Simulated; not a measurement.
**Charge state −2 of V_Mg-Te_S in MgSc2S4 (Fd-3m)**

Wanted: the geometry of V_Mg-Te_S at charge −2 in MgSc2S4 (Fd-3m), and the states that it brings. We take a cell of 56 host atoms with 1 site emptied and Te put on another atom's site.

Calculated with an electronic-structure code; plane-wave PAW DFT, PBEsol; relaxation and single points of a defect supercell at fixed charge in a uniform background.

## Step 1: The starting structure

The cell holds 55 atoms: 7 Mg, 16 Sc, 31 S and 1 Te. Cell: a = 10.581 Å, b = 10.581 Å, c = 10.581 Å, α = 90.0°, β = 90.0°, γ = 90.0°. It derives from MgSc2S4 (space group Fd-3m). Nearest the centre at fractional (0.317, 0.683, 0.683): Te25 at 1.22 Å, S53 at 3.07 Å, S41 at 3.07 Å, S37 at 3.07 Å, Sc17 at 3.38 Å, Sc11 at 3.38 Å, Sc12 at 3.38 Å, S29 at 3.91 Å. The cell carries charge −2.

Screening for the image-charge correction: ε∞ = 6.61, ε0 = 15.67, from a response run on this crystal (DFPT, PBEsol) at that run's own cell.

The cell's shortest repeat is 10.6 Å.

The run is spin-polarised, with the moment locked to 2 μB.

## Step 2: Relaxation, PBEsol

Random displacements of about 0.05 Å break the site symmetry at the start, so that the relaxation can reach a distorted minimum if there is one. Forces are taken at one point at (¼, ¼, ¼). The cell holds 2 electrons more than the neutral one, with a uniform background that keeps it neutral on the whole. The moment is locked at 2 μB to get this spin state; other moments, where tried, are runs of their own.

Input file qm2_M2.relax/input.yaml:

```yaml
crystal:
  lattice:
    - [10.58071308, 0.0, 0.0]
    - [0.0, 10.58071308, 0.0]
    - [0.0, 0.0, 10.58071308]
  atoms:
    - { symbol: Mg, position: [0.0, 0.0, 0.0] }
    - { symbol: Mg, position: [0.0, 0.5, 0.5] }
    - { symbol: Mg, position: [0.5, 0.0, 0.5] }
    - { symbol: Mg, position: [0.5, 0.5, 0.0] }
    - { symbol: Mg, position: [0.25, 0.25, 0.25] }
    - { symbol: Mg, position: [0.75, 0.25, 0.75] }
    - { symbol: Mg, position: [0.75, 0.75, 0.25] }
    - { symbol: Sc, position: [0.125, 0.125, 0.625] }
    - { symbol: Sc, position: [0.125, 0.625, 0.125] }
    - { symbol: Sc, position: [0.625, 0.125, 0.125] }
    - { symbol: Sc, position: [0.625, 0.625, 0.625] }
    - { symbol: Sc, position: [0.375, 0.375, 0.625] }
    - { symbol: Sc, position: [0.375, 0.875, 0.125] }
    - { symbol: Sc, position: [0.875, 0.375, 0.125] }
    - { symbol: Sc, position: [0.875, 0.875, 0.625] }
    - { symbol: Sc, position: [0.375, 0.125, 0.875] }
    - { symbol: Sc, position: [0.375, 0.625, 0.375] }
    - { symbol: Sc, position: [0.875, 0.125, 0.375] }
    - { symbol: Sc, position: [0.875, 0.625, 0.875] }
    - { symbol: Sc, position: [0.125, 0.375, 0.875] }
    - { symbol: Sc, position: [0.125, 0.875, 0.375] }
    - { symbol: Sc, position: [0.625, 0.375, 0.375] }
    - { symbol: Sc, position: [0.625, 0.875, 0.875] }
    - { symbol: S, position: [0.38308278, 0.11691722, 0.11691722] }
    - { symbol: Te, position: [0.38308278, 0.61691722, 0.61691722] }
    - { symbol: S, position: [0.88308278, 0.11691722, 0.61691722] }
    - { symbol: S, position: [0.88308278, 0.61691722, 0.11691722] }
    - { symbol: S, position: [0.36691722, 0.36691722, 0.86691722] }
    - { symbol: S, position: [0.36691722, 0.86691722, 0.36691722] }
    - { symbol: S, position: [0.86691722, 0.36691722, 0.36691722] }
    - { symbol: S, position: [0.86691722, 0.86691722, 0.86691722] }
    - { symbol: S, position: [0.36691722, 0.13308278, 0.63308278] }
    - { symbol: S, position: [0.36691722, 0.63308278, 0.13308278] }
    - { symbol: S, position: [0.86691722, 0.13308278, 0.13308278] }
    - { symbol: S, position: [0.86691722, 0.63308278, 0.63308278] }
    - { symbol: S, position: [0.11691722, 0.11691722, 0.38308278] }
    - { symbol: S, position: [0.11691722, 0.61691722, 0.88308278] }
    - { symbol: S, position: [0.61691722, 0.11691722, 0.88308278] }
    - { symbol: S, position: [0.61691722, 0.61691722, 0.38308278] }
    - { symbol: S, position: [0.38308278, 0.38308278, 0.38308278] }
    - { symbol: S, position: [0.38308278, 0.88308278, 0.88308278] }
    - { symbol: S, position: [0.88308278, 0.38308278, 0.88308278] }
    - { symbol: S, position: [0.88308278, 0.88308278, 0.38308278] }
    - { symbol: S, position: [0.13308278, 0.36691722, 0.63308278] }
    - { symbol: S, position: [0.13308278, 0.86691722, 0.13308278] }
    - { symbol: S, position: [0.63308278, 0.36691722, 0.13308278] }
    - { symbol: S, position: [0.63308278, 0.86691722, 0.63308278] }
    - { symbol: S, position: [0.13308278, 0.13308278, 0.86691722] }
    - { symbol: S, position: [0.13308278, 0.63308278, 0.36691722] }
    - { symbol: S, position: [0.63308278, 0.13308278, 0.36691722] }
    - { symbol: S, position: [0.63308278, 0.63308278, 0.86691722] }
    - { symbol: S, position: [0.11691722, 0.38308278, 0.11691722] }
    - { symbol: S, position: [0.11691722, 0.88308278, 0.61691722] }
    - { symbol: S, position: [0.61691722, 0.38308278, 0.61691722] }
    - { symbol: S, position: [0.61691722, 0.88308278, 0.11691722] }
  host:
    repeats: [1, 1, 1]
    atoms:
      - { symbol: Mg, position: [0.0, 0.0, 0.0] }
      - { symbol: Mg, position: [0.0, 0.5, 0.5] }
      # ... 54 more atoms of the perfect host
total_charge: -2
basis:
  ecutwfc: 420
  xc_grid: 2
hamiltonian:
  xc: pbesol
kpoints:
  mp_grid: { grid: [1, 1, 1], shift: [0.25, 0.25, 0.25] }
magnetization:
  spin_polarized: true
  initial_magnetization: 2
  spin_locking: { lock_magnetization: hard }
scf:
  occupations: { method: fixed }
  max_iter: 80
output:
  forces: true
  charged_corrections:
    epsilon: 6.61
    static_epsilon: 15.67
    defect_position: [0.316541, 0.683459, 0.683459]
relax:
  f_tol: 0.02
  max_steps: 80
  random_displacement: { amplitude: 0.05, seed: 4463 }
checkpoint:
  write: "../qm2_M2.relax.run"
  compress: false
  write_wavefunctions: true
  write_every: 100000
```

Run with:

```
$ dft run input.yaml --threads 4 --pin off --max-ram 14131MiB --backend cpu --events-out ev --progress --plain --runs-dir out
```

Numbers of over 12 decimals in the logs are rounded to 6 here.

The log of the run:

```text
[... repeated set-up lines and file paths are left out, and long positions are rounded to six places ...]
Engine: dft, x86_64-unknown-linux-gnu
Pseudopotentials: kind: paw
Pseudopotential: Mg, paw, valence charge 10, recommended cutoff 420 eV (normal), Mg.paw
Pseudopotential: Sc, paw, valence charge 11, recommended cutoff 420 eV (normal), Sc.paw
Pseudopotential: S, paw, valence charge 6, recommended cutoff 420 eV (normal), S.paw
Pseudopotential: Te, paw, valence charge 16, recommended cutoff 420 eV (normal), Te.paw
Functional definition: PBEsol
  exchange = pbesol_x
  correlation = pbesol_c
Crystal: 55 atoms, lattice volume = 1184.527 Å³
Basis set: ecut = 420 eV, 23031 PW (Γ), exchange–correlation on 144×144×144 points (8 copies of the dense FFT grid, shifted against one another)
Bands: 281, of which v1, the nominal top of the filled ones, is band 225 counted from 1 (224 counted from 0)
Symmetry: 1 space group operations
k-points: 1
Non-local potential: Mg, projectors of the file, l = 0: 3, l = 1: 2, l = 2: 1
Non-local potential: Sc, projectors of the file, l = 0: 3, l = 1: 2, l = 2: 3, l = 3: 1
Non-local potential: S, projectors of the file, l = 0: 2, l = 1: 2, l = 2: 2
Non-local potential: Te, projectors of the file, l = 0: 2, l = 1: 2, l = 2: 2, l = 3: 2
PAW form: soft (Blöchl's): semilocal exchange-correlation on the pseudo side does not see the compensation charge
PAW frozen core: Mg, regenerated for the run's functional, and the local potential with it (the file was generated under x = pbe(κ = 0.804, μ = 0.219515), c = pbe(β = 0.066725))
PAW frozen core: Sc, regenerated for the run's functional, and the local potential with it (the file was generated under x = pbe(κ = 0.804, μ = 0.219515), c = pbe(β = 0.066725))
PAW frozen core: S, regenerated for the run's functional, and the local potential with it (the file was generated under x = pbe(κ = 0.804, μ = 0.219515), c = pbe(β = 0.066725))
PAW frozen core: Te, regenerated for the run's functional, and the local potential with it (the file was generated under x = pbe(κ = 0.804, μ = 0.219515), c = pbe(β = 0.066725))
PAW one-centre angular grid: Mg, 110 points (default); XC on 64 Gauss nodes
PAW one-centre angular grid: Sc, 590 points (default); XC on 64 Gauss nodes
PAW one-centre angular grid: S, 110 points (default); XC on 64 Gauss nodes
PAW one-centre angular grid: Te, 590 points (default); XC on 64 Gauss nodes
Initial density: superposition of atomic densities (chi_scale 0.1, normalization cell, long waves kept (reshape's long-wave potential 0.12 eV rms))
Starting moments: Σ|m| = 2 μB on 55 of 55 sites
Initial wavefunctions: pseudopotential atomic-orbital guess
Functional: x = pbesol(κ = 0.804, μ = 0.123457), c = pbesol(β = 0.046)
SCF iter   1: F=—  HF=-81587.567319 eV  |F-HF|=—  |Δ(HF+E_count)|=         —  Δρ=1.82e-2 (↑1.82e-2 ↓1.82e-2)  dr2=4.10e1  dr2_m=5.96e-2  M=2.000 μB ∫|m|=2.009 μB  β_m=0.30  ethr=3.10e-3  ⟨swp⟩=4.0  Hψ=1686  notcnv=0  defer=102
preconditioner: auto → Resta (q_TF=auto, 2.322 Å⁻¹)  ε∞=6.8  [insulator: Δε(μ)=0.032 eV  Ē_g=7.159 eV  n_scr=250 (ndim 8)  ℏωp=17.3 eV  f_vac=0.002  ε∞_Penn≈6.8]
spin=Collinear: Resta preconditioning applied to the charge; magnetization (m = ρ↑ − ρ↓) channel mixes plain (no charge-response kernel on spin).
SCF iter   2: F=—  HF=-81582.676109 eV  |F-HF|=—  |Δ(HF+E_count)|=    4.89e0  Δρ=1.21e-2 (↑1.17e-2 ↓1.21e-2)  dr2=1.54e1  dr2_m=2.75e-2  M=2.000 μB ∫|m|=2.005 μB  β_m=0.50  ethr=3.10e-3  ⟨swp⟩=2.5  Hψ=620  notcnv=0  defer=103
SCF iter   3: F=—  HF=-81580.057195 eV  |F-HF|=—  |Δ(HF+E_count)|=    2.62e0  Δρ=5.59e-3 (↑5.14e-3 ↓5.59e-3)  dr2=2.77e0  dr2_m=2.99e-2  M=2.000 μB ∫|m|=2.007 μB  β_m=0.52  ethr=3.10e-3  ⟨swp⟩=3.0  Hψ=665  notcnv=0  defer=106
SCF iter   4: F=—  HF=-81579.792913 eV  |F-HF|=—  |Δ(HF+E_count)|=   2.64e-1  Δρ=2.49e-3 (↑2.49e-3 ↓2.34e-3)  dr2=3.39e-1  dr2_m=9.44e-3  M=2.000 μB ∫|m|=2.015 μB  β_m=0.60  ethr=6.16e-4  ⟨swp⟩=3.0  Hψ=738  notcnv=0  defer=106
SCF iter   5: F=—  HF=-81579.807850 eV  |F-HF|=—  |Δ(HF+E_count)|=   1.49e-2  Δρ=1.09e-3 (↑1.06e-3 ↓1.09e-3)  dr2=7.21e-2  dr2_m=1.97e-3  M=2.000 μB ∫|m|=2.022 μB  β_m=0.71  ethr=7.53e-5  ⟨swp⟩=2.5  Hψ=732  notcnv=0  defer=108
SCF iter   6: F=—  HF=-81579.832955 eV  |F-HF|=—  |Δ(HF+E_count)|=   2.51e-2  Δρ=1.18e-3 (↑4.77e-4 ↓1.18e-3)  dr2=4.83e-2  dr2_m=3.20e-3  M=2.000 μB ∫|m|=2.027 μB  β_m=0.63  ethr=1.60e-5  ⟨swp⟩=3.0  Hψ=787  notcnv=0  defer=108
SCF iter   7: F=—  HF=-81579.834845 eV  |F-HF|=—  |Δ(HF+E_count)|=   1.89e-3  Δρ=4.96e-4 (↑2.46e-4 ↓4.96e-4)  dr2=8.83e-3  dr2_m=4.83e-4  M=2.000 μB ∫|m|=2.031 μB  β_m=0.66  ethr=1.07e-5  ⟨swp⟩=3.0  Hψ=582  notcnv=0  defer=108
SCF iter   8: F=—  HF=-81579.838751 eV  |F-HF|=—  |Δ(HF+E_count)|=   3.91e-3  Δρ=2.12e-4 (↑1.65e-4 ↓2.12e-4)  dr2=2.44e-3  dr2_m=1.02e-4  M=2.000 μB ∫|m|=2.031 μB  β_m=0.67  ethr=1.96e-6  ⟨swp⟩=2.0  Hψ=670  notcnv=0  defer=108
SCF iter   9: F=—  HF=-81579.839887 eV  |F-HF|=—  |Δ(HF+E_count)|=   1.14e-3  Δρ=8.17e-5 (↑5.53e-5 ↓8.17e-5)  dr2=3.10e-4  dr2_m=1.20e-5  M=2.000 μB ∫|m|=2.031 μB  β_m=0.68  ethr=5.41e-7  ⟨swp⟩=2.0  Hψ=662  notcnv=0  defer=108
SCF iter  10: F=—  HF=-81579.840083 eV  |F-HF|=—  |Δ(HF+E_count)|=   1.96e-4  Δρ=2.96e-5 (↑2.64e-5 ↓2.96e-5)  dr2=5.48e-5  dr2_m=1.00e-6  M=2.000 μB ∫|m|=2.032 μB  β_m=0.67  ethr=6.88e-8  ⟨swp⟩=2.0  Hψ=660  notcnv=0  defer=108
SCF iter  11: F=—  HF=-81579.840116 eV  |F-HF|=—  |Δ(HF+E_count)|=   3.26e-5  Δρ=1.14e-5 (↑1.10e-5 ↓1.14e-5)  dr2=6.52e-6  dr2_m=9.44e-8  M=2.000 μB ∫|m|=2.032 μB  β_m=0.81  ethr=2.22e-9  ⟨swp⟩=2.5  Hψ=1924  notcnv=0
SCF iter  12: F=-81579.840124 eV  HF=-81579.840124 eV  |F-HF|=1.06e-7  |Δ(HF+E_count)|=   8.38e-6  Δρ=3.71e-6 (↑3.71e-6 ↓3.22e-6)  dr2=9.15e-7  dr2_m=8.92e-9  M=2.000 μB ∫|m|=2.032 μB  ethr=1.45e-9  ⟨swp⟩=3.5  Hψ=1249  notcnv=0
SCF 1 converged in 12 iterations: F = -81579.840124 eV  dr2 = 9.15e-7
  greatest PAW one-centre occupation: 1.000 electrons in one spin orbital (limit 2), on the Mg atom at site 3 (counted from 0), in its partial waves of l = 0
relax step   1: F+E_penalty+E_count = -81579.84012431 eV  Δ(F+E_penalty+E_count) = +0.000e0 eV  max|allowed force component| = 3.241e0 eV/Å  Δτ_max = 0.0000 Å  (12 SCF iters, dr2 threshold 1.00e-5 eV, accepted)
[... the SCF cycles and remarks between the steps are left out from here to the last step ...]
relax step   2: F+E_penalty+E_count = -81581.29825653 eV  Δ(F+E_penalty+E_count) = -1.458e0 eV  max|allowed force component| = 1.150e0 eV/Å  Δτ_max = 0.1949 Å  (6 SCF iters, dr2 threshold 1.00e-4 eV, accepted)
[...]
relax step  21: F+E_penalty+E_count = -81581.93593491 eV  Δ(F+E_penalty+E_count) = -1.776e-3 eV  max|allowed force component| = 5.769e-2 eV/Å  Δτ_max = 0.0064 Å  (6 SCF iters, dr2 threshold 3.00e-6 eV, accepted)
relax step  22: F+E_penalty+E_count = -81581.93796995 eV  Δ(F+E_penalty+E_count) = -2.035e-3 eV  max|allowed force component| = 5.922e-2 eV/Å  Δτ_max = 0.0067 Å  (6 SCF iters, dr2 threshold 3.33e-6 eV, accepted)
relax step  23: F+E_penalty+E_count = -81581.94022160 eV  Δ(F+E_penalty+E_count) = -2.252e-3 eV  max|allowed force component| = 5.950e-2 eV/Å  Δτ_max = 0.0071 Å  (6 SCF iters, dr2 threshold 3.51e-6 eV, accepted)
relax step  24: F+E_penalty+E_count = -81581.94261920 eV  Δ(F+E_penalty+E_count) = -2.398e-3 eV  max|allowed force component| = 5.841e-2 eV/Å  Δτ_max = 0.0075 Å  (6 SCF iters, dr2 threshold 3.54e-6 eV, accepted)
relax step  25: F+E_penalty+E_count = -81581.94506108 eV  Δ(F+E_penalty+E_count) = -2.442e-3 eV  max|allowed force component| = 5.595e-2 eV/Å  Δτ_max = 0.0076 Å  (6 SCF iters, dr2 threshold 3.29e-6 eV, accepted)
relax step  26: F+E_penalty+E_count = -81581.74437853 eV  Δ(F+E_penalty+E_count) = +2.007e-1 eV  max|allowed force component| = 5.807e-1 eV/Å  Δτ_max = 0.1947 Å  (9 SCF iters, dr2 threshold 2.87e-6 eV, rejected (line search))
relax step  27: F+E_penalty+E_count = -81581.95160016 eV  Δ(F+E_penalty+E_count) = -6.539e-3 eV  max|allowed force component| = 4.601e-2 eV/Å  Δτ_max = 0.0243 Å  (11 SCF iters, accepted)
relax step  28: F+E_penalty+E_count = -81581.94478914 eV  Δ(F+E_penalty+E_count) = +6.811e-3 eV  max|allowed force component| = 9.466e-2 eV/Å  Δτ_max = 0.0626 Å  (9 SCF iters, dr2 threshold 1.43e-6 eV, rejected (line search))
relax step  29: F+E_penalty+E_count = -81581.95179417 eV  Δ(F+E_penalty+E_count) = -1.940e-4 eV  max|allowed force component| = 5.031e-2 eV/Å  Δτ_max = 0.0313 Å  (9 SCF iters, accepted)
relax step  30: F+E_penalty+E_count = -81581.95518210 eV  Δ(F+E_penalty+E_count) = -3.388e-3 eV  max|allowed force component| = 1.269e-2 eV/Å  Δτ_max = 0.0176 Å  (6 SCF iters, dr2 threshold 1.71e-6 eV, accepted)
iter 1 solved again at ethr=9.43e-11 eV; its pass at ethr=3.10e-3 eV (dr2=4.24e-7 eV) is discarded
SCF iter   1: F=—  HF=-81581.955182 eV  |F-HF|=—  |Δ(HF+E_count)|=         —  Δρ=2.29e-6 (↑2.29e-6 ↓1.93e-6)  dr2=4.24e-7  dr2_m=2.99e-9  M=2.000 μB ∫|m|=2.060 μB  β_m=0.30  ethr=9.43e-11  ⟨swp⟩=1.0  Hψ=1384  notcnv=0  defer=100
SCF iter   2: F=—  HF=-81581.955182 eV  |F-HF|=—  |Δ(HF+E_count)|=   4.53e-9  Δρ=1.32e-6 (↑1.32e-6 ↓1.30e-6)  dr2=1.66e-7  dr2_m=8.52e-10  M=2.000 μB ∫|m|=2.060 μB  β_m=0.49  ethr=9.43e-11  ⟨swp⟩=2.0  Hψ=516  notcnv=0  defer=100
SCF iter   3: F=-81581.955182 eV  HF=-81581.955182 eV  |F-HF|=1.97e-8  |Δ(HF+E_count)|=   4.39e-8  Δρ=6.80e-7 (↑6.67e-7 ↓6.80e-7)  dr2=5.21e-8  dr2_m=1.59e-10  M=2.000 μB ∫|m|=2.060 μB  ethr=2.22e-11  ⟨swp⟩=3.0  Hψ=1392  notcnv=0
SCF 31 converged in 3 iterations: F = -81581.955182 eV  dr2 = 5.21e-8
relax step  31: F+E_penalty+E_count = -81581.95518231 eV  Δ(F+E_penalty+E_count) = -2.046e-7 eV  max|allowed force component| = 1.268e-2 eV/Å  Δτ_max = 0.0000 Å  (3 SCF iters, accepted)
NSCF: frozen V_eff on 1 k-points
the band table was solved once a step of the walk had ended and its energy, with any forces and stress, was formed, with the checks that follow a solve (2401 applications of the Hamiltonian). They found nothing against the state; [...]
SCF converged after 3 iterations
Magnetization: 2.0000 μB (226.0000 up, 224.0000 down)
Absolute magnetization: 2.0617 μB (∫|ρ↑−ρ↓|, with the PAW one-centre terms)
Spin contamination: 0.0019 ħ² per cell (⟨S²⟩ above its minimum at these occupations)
Per-site moments (μB) at R_I (Å): [(0.00673984, 1.001292), (0.00752871, 1.000549), (0.00758054, 0.999910), [... 52 left out ...]
Free energy (F): -81581.955182 eV
Harris-Foulkes:  -81581.955182 eV  (|F-HF|=1.97e-8)
Internal energy: -81581.955182 eV  (E = F + TS)
E sigma→0 (E₀):  -81581.955182 eV
Fermi energy:    7.027647 (↑ 7.789909, ↓ 6.155294) eV
--- Per-component energies (eV) ---
  E_band       = -5736.374048
  E_kinetic    = 8264.898618
  E_local      = -33346.708859  (includes V_loc(G=0)·N_el)
  E_nonlocal   = 2553.167092
  E_hartree    = 12274.733945
  E_xc         = -5012.046390
  E_vxc        = -5201.411676  (∫ρ·V_xc dr)
  E_paw        = -39563.639340  (= ΣΔE_a)
  E_vpaw       = -2555.788345  (= ΣTr[D̂ρ^β])
  E_aug_tail   = 0.000007  (compensation charges beyond the density's cutoff)
  E_ewald      = -26757.131937
  E_core_change = 4.771680  (= ΣΔE_core)
  E_smearing   = -0.000000  (= −TS)
  E_closure    = 0.000000  (closes the sum)
  E_deformation_potential = -26.972252  (in the stress; not in F)
  Σ components = -81581.955182   (vs F -81581.955182, Δ=0.00e0)
--- Forces (eV/Å), atoms counted from 1 ---
  atom   1  Mg     0.00017930    -0.00002955     0.00329875
  atom   2  Mg     0.00177005    -0.00046148     0.00088863
  [... 8 atoms left out ...]
  atom  11  Sc    -0.00325213     0.00831673    -0.01198431
  atom  12  Sc    -0.00986133    -0.00917783    -0.00253086
  [... 4 atoms left out ...]
  atom  17  Sc     0.01063255    -0.00113909     0.00535441
  [... 7 atoms left out ...]
  atom  25  Te    -0.00072492     0.00429471    -0.00657143
  [... 3 atoms left out ...]
  atom  29  S      0.00388258     0.00218187    -0.00018228
  [... 7 atoms left out ...]
  atom  37  S      0.00628429    -0.00179459    -0.00077326
  [... 3 atoms left out ...]
  atom  41  S      0.00166083    -0.00240493    -0.00631655
  [... 2 atoms left out ...]
  atom  44  S      0.00525965    -0.00921231     0.00314917
  [... 2 atoms left out ...]
  atom  47  S      0.00463454     0.00347505    -0.00098872
  [... 5 atoms left out ...]
  atom  53  S      0.01094673    -0.00335700    -0.00026346
  [... 2 atoms left out ...]
  max |Σ_I F_I| component: 2.68e-5 eV/Å
--- Charged-cell corrections in eV (Makov–Payne, q = -2.000 e, ε = 15.670) ---
  F (periodic)     = -81581.955182  (uncorrected; the corrections below are reported, never added to it)
  E_corr1          = +0.492836  (monopole, q²α_M/2εL)
  F Makov-Payne    = -81581.462346  (F + E_corr1; no measured alignment; for a localised charge, not one spread in a band: unchecked)
  no potential alignment in this run, which stands beside a crystal: run the host's input off dft write-host-input, and read the two finished runs by dft place-levels (neither reads a slab, a wire or a sheet, whose cell leaves a vacuum)
--- Band table (eV) ---
  k-point 0 ↑: bands = ["-68.4933", "-68.4925", "-68.4746", "-68.4725", [... 273 left out ...] "10.0583", "10.0938", "10.1266", "10.1344"]
  k-point 0 ↓: bands = ["-68.4897", "-68.4889", "-68.4711", "-68.4686", [... 273 left out ...] "10.0819", "10.1213", "10.1571", "10.1733"]
--- Relaxed structure (31 steps of the walk, 28 accepted, 0 SCFs on fresh bases) ---
  F+E_penalty+E_count = -81581.95518231 eV   max|allowed force component| = 1.268e-2 eV/Å
  atoms:
    - { symbol: Mg, position: [0.003335, -0.002370, -0.002220] }
    - { symbol: Mg, position: [0.004428, 0.500716, 0.500845] }
    [... 8 atoms left out ...]
    - { symbol: Sc, position: [0.629759, 0.625272, 0.626016] }
    - { symbol: Sc, position: [0.372883, 0.367506, 0.620985] }
    [... 4 atoms left out ...]
    - { symbol: Sc, position: [0.372314, 0.620735, 0.367185] }
    [... 7 atoms left out ...]
    - { symbol: Te, position: [0.356049, 0.644193, 0.644445] }
    [... 3 atoms left out ...]
    - { symbol: S, position: [0.366728, 0.862564, 0.368566] }
    [... 7 atoms left out ...]
    - { symbol: S, position: [0.117097, 0.616013, 0.881898] }
    [... 3 atoms left out ...]
    - { symbol: S, position: [0.383085, 0.884410, 0.884660] }
    [... 2 atoms left out ...]
    - { symbol: S, position: [0.131596, 0.361874, 0.631629] }
    [... 2 atoms left out ...]
    - { symbol: S, position: [0.636417, 0.867264, 0.633574] }
    [... 5 atoms left out ...]
    - { symbol: S, position: [0.116571, 0.882177, 0.616187] }
    [... 2 atoms left out ...]
```

Elapsed: 35 min, on 4 threads of AMD EPYC 7571, shared host; peak memory 3.7 GiB.

(Continued in part 2 of 2.)

[Logs are printed without paths, hosts, clocks, repeated set-up lines and the standing remarks that a program may print on its own settings, such as how far it seeks lower states.]

[Hosts, paths, dates, database ids (printed as entryN), source tags and the programs' standing remarks are cut or masked in the printed files.]

[A defect's name tells the site on which it was built; relaxed atoms can leave that site.]

[For some hosts the program warned that the k-mesh of the response run may be too coarse for force constants and the static dielectric constant; such warnings are not shown here.]
